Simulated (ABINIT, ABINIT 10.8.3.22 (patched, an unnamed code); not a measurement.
## Quasiparticle gap of LiBH4 (F-43m) in ABINIT

Aim: the G0W0 gap of LiBH4 (F-43m) on PBEsol, step by step.

Calculated with ABINIT 10.8.3.22 (patched build); PBEsol and many-body steps on it, plane waves.

**1. The starting structure**

Symmetry: F-43m, No. 216, cubic system. The conventional cell has a = 5.711 Å, b = 5.711 Å, c = 5.711 Å, α = 90.00°, β = 90.00°, γ = 90.00°. Nearest to Li lie 12 H at 2.37 Å. Nearest to B lie 4 H at 1.22 Å. Nearest to H lie 1 B at 1.22 Å. Farther neighbours are not listed.

The cell and positions are those that the Materials Project relaxed with its own functionals (PBE, PBE+U or r2SCAN), kept fixed.

**2. Ground state**

This step: ABINIT 10.8.3.22 (patched build); DFT, PBEsol, plane waves, norm-conserving pseudopotentials.

The ground-state density comes first.

Input file run.abi:

```
acell 3*1.0 Angstrom
rprim 
  0.000000000000 2.855319000000 2.855319000000
  2.855319000000 0.000000000000 2.855319000000
  2.855319000000 2.855319000000 -0.000000000000
ntypat 3
znucl 3 5 1
natom 6
typat 1 2 3 3 3 3
xred 
  0.000000000000 0.000000000000 0.000000000000
  0.500000000000 0.500000000000 0.500000000000
  0.376786667500 0.376786667500 0.376786667500
  0.869639997500 0.376786667500 0.376786667500
  0.376786667500 0.376786667500 0.869639997500
  0.376786667500 0.869639997500 0.376786667500
pp_dirpath "pseudos"
pseudos "Li.upf, B.upf, H.upf"
ecut 34
ngkpt 6 6 6
nshiftk 1
shiftk 0 0 0
kptopt 1
chksymbreak 0
nband 12
occopt 1
tolvrs 1e-10
nstep 60
prtwf 0
optforces 0
optstress 0
indata_prefix "in"
outdata_prefix "out"
tmpdata_prefix "tmp"
```

Started as:

```bash
$ abinit run.abi > log
```

Numbers of over 12 decimals in the logs are rounded to 6 here.

What it wrote:

```text
.Version 10.8.3.22 of ABINIT. v10.8.2 released Aug 2026.

 Symmetries : space group F-4 3 m (#216); Bravais cF (face-center cubic)
================================================================================
 Values of the parameters that define the memory need of the present run
     intxc =       0    ionmov =       0      iscf =       7    lmnmax =       4
     lnmax =       4     mgfft =      45  mpssoang =       2    mqgrid =    3001
     natom =       6  nloc_mem =       1    nspden =       1   nspinor =       1
    nsppol =       1      nsym =      24    n1xccc =    2501    ntypat =       3
    occopt =       1   xclevel =       2
-    mband =          12        mffmem =           1         mkmem =          16
       mpw =        2993          nfft =       91125          nkpt =          16
================================================================================
  Rough estimation (10% accuracy) of disk space for files :
================================================================================

--------------------------------------------------------------------------------
------------- Echo of variables that govern the present computation ------------
--------------------------------------------------------------------------------
 -outvars: echo values of preprocessed input variables --------
            acell      1.8897261259E+00  1.8897261259E+00  1.8897261259E+00 Bohr

      chksymbreak           0
             ecut      3.40000000E+01 Hartree
-          fftalg         112

              ixc     -116133
              kpt      0.00000000E+00  0.00000000E+00  0.00000000E+00
                       1.66666667E-01  0.00000000E+00  0.00000000E+00
                       3.33333333E-01  0.00000000E+00  0.00000000E+00
                       5.00000000E-01  0.00000000E+00  0.00000000E+00
                       1.66666667E-01  1.66666667E-01  0.00000000E+00
                       3.33333333E-01  1.66666667E-01  0.00000000E+00
                       5.00000000E-01  1.66666667E-01  0.00000000E+00
                      -3.33333333E-01  1.66666667E-01  0.00000000E+00
                      -1.66666667E-01  1.66666667E-01  0.00000000E+00
   [... 5 further rows ...]
                      -3.33333333E-01  3.33333333E-01  1.66666667E-01
                      -3.33333333E-01  5.00000000E-01  1.66666667E-01
         kptrlatt        6    0    0      0    6    0      0    0    6
          kptrlen      4.57846344E+01
P           mkmem          16
            natom           6
            nband          12
            ngfft          45      45      45
             nkpt          16
            nstep          60
             nsym          24
           ntypat           3
              occ      2.000000  2.000000  2.000000  2.000000  2.000000  0.000000
                       0.000000  0.000000  0.000000  0.000000  0.000000  0.000000
        optforces           0
        optstress           0
            prtwf           0
            rprim      0.0000000000E+00  2.8553190000E+00  2.8553190000E+00
[...]
spgroup         216

           tolvrs      1.00000000E-10

             xred      0.0000000000E+00  0.0000000000E+00  0.0000000000E+00
[...]
znucl        3.00000    5.00000    1.00000

================================================================================

 chkinp: Checking input parameters for consistency.

================================================================================
== DATASET  1 ==================================================================
-   mpi_nproc: 1, omp_nthreads: -1 (-1 if OMP is not activated)

--- !DatasetInfo
iteration_state: {dtset: 1, }
dimensions: {natom: 6, nkpt: 16, mband: 12, nsppol: 1, nspinor: 1, nspden: 1, mpw: 2993, }
cutoff_energies: {ecut:  34.0, pawecutdg:  -1.0, }
electrons: {nelect:   1.00000000E+01, charge:   0.00000000E+00, occopt:   1.00000000E+00, tsmear:   1.00000000E-02, }

 Real(R)+Recip(G) space primitive vectors, cartesian coordinates (Bohr,Bohr^-1):
 R(1)=  0.0000000  5.3957709  5.3957709  G(1)= -0.0926652  0.0926652  0.0926652
 R(2)=  5.3957709  0.0000000  5.3957709  G(2)=  0.0926652 -0.0926652  0.0926652
 R(3)=  5.3957709  5.3957709  0.0000000  G(3)=  0.0926652  0.0926652 -0.0926652
 Unit cell volume ucvol=  3.1418866E+02 bohr^3
 Angles (23,13,12)=  6.00000000E+01  6.00000000E+01  6.00000000E+01 degrees

 getcut: wavevector=  0.0000  0.0000  0.0000  ngfft=  45  45  45
         ecut(hartree)=     34.000   => boxcut(ratio)=   2.19674

--- Pseudopotential description ------------------------------------------------
- Li Generated using ONCVPSP code by D. R. Hamann
-  3.00000   3.00000  180301                  znucl, zion, pspdat
12 -116133 1 -1 1944                          pspcod,pspxc,lmax,lloc,mmax
     nproj     2     2
  pspatm : epsatm=    2.60875052
         --- l  ekb(1:nproj) -->
[...]
pspatm: atomic psp has been read  and splines computed

- B Generated using ONCVPSP code by D. R. Hamann
-  5.00000   3.00000  180301                  znucl, zion, pspdat
12 -116133 1 -1 1534                          pspcod,pspxc,lmax,lloc,mmax
     nproj     2     2
  pspatm : epsatm=    3.20154509
         --- l  ekb(1:nproj) -->
[...]
pspatm: atomic psp has been read  and splines computed

- H Generated using ONCVPSP code by D. R. Hamann
-  1.00000   1.00000  180301                  znucl, zion, pspdat
12 -116133 1 -1 1180                          pspcod,pspxc,lmax,lloc,mmax
     nproj     2     1
  pspatm : epsatm=    0.35585368
         --- l  ekb(1:nproj) -->
[...]
1   -0.494138
 pspatm: atomic psp has been read  and splines computed

   7.23371032E+01                                ecore*ucvol(ha*bohr**3)
--------------------------------------------------------------------------------

_setup2: Arith. and geom. avg. npw (full set) are    2974.319    2974.292

================================================================================

--- !BeginCycle
iteration_state: {dtset: 1, }
solver: {iscf: 7, nstep: 60, nline: 4, wfoptalg: 0, }
tolerances: {tolvrs: 1.00E-10, }

     iter   Etot(hartree)      deltaE(h)  residm     vres2
 ETOT  1  -12.365769882513    -1.237E+01 4.902E-02 7.421E+02
 ETOT  2  -12.442883637619    -7.711E-02 1.416E-03 5.304E+01
 ETOT  3  -12.448443296157    -5.560E-03 8.526E-04 3.383E+00
 ETOT  4  -12.448597432417    -1.541E-04 2.574E-05 1.704E-01
 ETOT  5  -12.448605909441    -8.477E-06 1.218E-05 1.481E-02
 ETOT  6  -12.448606382352    -4.729E-07 4.667E-06 5.834E-04
 ETOT  7  -12.448606393809    -1.146E-08 1.264E-06 2.435E-05
 ETOT  8  -12.448606394395    -5.858E-10 1.475E-06 1.933E-07
 ETOT  9  -12.448606394408    -1.271E-11 3.999E-07 2.838E-09
 ETOT 10  -12.448606394408     1.865E-13 4.617E-07 2.300E-11

 At SCF step   10       vres2   =  2.30E-11 < tolvrs=  1.00E-10 =>converged.

--- !ResultsGS
iteration_state: {dtset: 1, }
comment   : Summary of ground state results
lattice_vectors:
- [  0.0000000,   5.3957709,   5.3957709, ]
- [  5.3957709,   0.0000000,   5.3957709, ]
- [  5.3957709,   5.3957709,  -0.0000000, ]
lattice_lengths: [   7.63077,    7.63077,    7.63077, ]
lattice_angles: [ 60.000,  60.000,  60.000, ] # degrees, (23, 13, 12)
lattice_volume:   3.1418866E+02
convergence: {deltae:  1.865E-13, res2:  2.300E-11, residm:  4.617E-07, diffor:  0.000E+00, }
etotal    :  -1.24486064E+01
entropy   :   0.00000000E+00
fermie    :  -7.08920318E-02
cartesian_stress_tensor: null
pressure_GPa: null
xred      :
- [  0.0000E+00,   0.0000E+00,   0.0000E+00, Li]
- [  5.0000E-01,   5.0000E-01,   5.0000E-01,  B]
- [  3.7679E-01,   3.7679E-01,   3.7679E-01,  H]
- [  8.6964E-01,   3.7679E-01,   3.7679E-01,  H]
- [  3.7679E-01,   3.7679E-01,   8.6964E-01,  H]
- [  3.7679E-01,   8.6964E-01,   3.7679E-01,  H]
cartesian_forces: null
force_length_stats: {min: null, max: null, mean: null, }

 Integrated electronic density in atomic spheres:
 ------------------------------------------------
 Atom  Sphere_radius  Integrated_density
[...]
================================================================================

 ----iterations are completed or convergence reached----

 Mean square residual over all n,k,spin=   24.081E-10; max=  46.170E-08
 reduced coordinates (array xred) for    6 atoms
[...]
0.500000000000      0.500000000000      0.500000000000
       0.376786667500      0.376786667500      0.376786667500
       0.869639997500      0.376786667500      0.376786667500
       0.376786667500      0.376786667500      0.869639997500
       0.376786667500      0.869639997500      0.376786667500
 rms dE/dt=  0.0000E+00; max dE/dt=  0.0000E+00; dE/dt below (all hartree)
    1       0.000000000000      0.000000000000      0.000000000000
    2       0.000000000000      0.000000000000      0.000000000000
    3       0.000000000000      0.000000000000      0.000000000000
    4       0.000000000000      0.000000000000      0.000000000000
    5       0.000000000000      0.000000000000      0.000000000000
    6       0.000000000000      0.000000000000      0.000000000000

 cartesian coordinates (angstrom) at end:
    1      0.000000     0.000000     0.000000
    2      2.855319     2.855319     2.855319
    3      2.151692     2.151692     2.151692
    4      2.151692     3.558946     3.558946
    5      3.558946     3.558946     2.151692
    6      3.558946     2.151692     3.558946
 length scales=  1.889726125908  1.889726125908  1.889726125908 bohr
              =  1.000000000000  1.000000000000  1.000000000000 angstroms
 prteigrs : about to open file out_EIG
 Fermi (or HOMO) energy (hartree) =  -0.07089   Average Vxc (hartree)=  -0.30004
 Eigenvalues (hartree) for nkpt=  16  k points:
 kpt#   1, nband= 12, wtk=  0.00463, kpt=  0.0000  0.0000  0.0000 (reduced coord)
  -1.67503   -0.35746   -0.07089   -0.07089   -0.07089    0.19439    0.25260    0.25260
   0.25260    0.32405    0.38658    0.38658
 prteigrs : prtvol=0 or 1, do not print more k-points.

--- !EnergyTerms
iteration_state     : {dtset: 1, }
comment             : Components of total free energy in Hartree
kinetic             :  9.47867966732239E+00
hartree             :  2.82203960605938E+00
xc                  : -4.25099606206456E+00
Ewald energy        : -6.29401107506731E+00
psp_core            :  2.30234609957626E-01
local_psp           : -9.58613257785257E+00
non_local_psp       : -4.84842056276273E+00
total_energy        : -1.24486063944078E+01
total_energy_eV     : -3.38743836822419E+02
band_energy         : -4.69295657458121E+00

== END DATASET(S) ==============================================================
================================================================================

 -outvars: echo values of variables after computation  --------
           etotal     -1.2448606394E+01
            nband          12
             nkpt          16
          spgroup         216
 [... the other variables as echoed above ...]

 Calculation completed.
```

Elapsed: 17 s, on 1 MPI rank of Arm Neoverse V2, shared host; peak memory 0.09 GiB.

This step gave:

| Property | Result |
| --- | --- |
| total energy | -338.7438 eV |
| gap | 5.992 eV |
| k of the valence top | 0, 0, 0 |
| k of the conduction bottom | 0.5, 0, 0 |
| least direct gap | 6.297 eV |

The gap is indirect, with the least direct gap 0.31 eV higher.

(Continued in part 2 of 3.)

[Paths, hosts, dates, memory and timing lines, banners, echoed tables and standing remarks are left out of the program output.]

[Logs are printed without paths, hosts, clocks, repeated set-up lines and the standing remarks that a program may print on its own settings, such as how far it seeks lower states.]

[Runs of the session that timed out or met a known fault of the program may be left out.]

[Hosts, paths, dates, database ids (printed as entryN), source tags and the programs' standing remarks are cut or masked in the printed files.]

[G0W0 gaps are taken among the corrected bands and points alone; a level outside them can change the order at an edge.]

[Where the unnamed code stands beside ABINIT at settings called matched, ABINIT's density can come from a denser mesh and the files from another edition; pairs whose starting gaps differed by over 0.03 eV were left out, so agreement reads better than it is.]
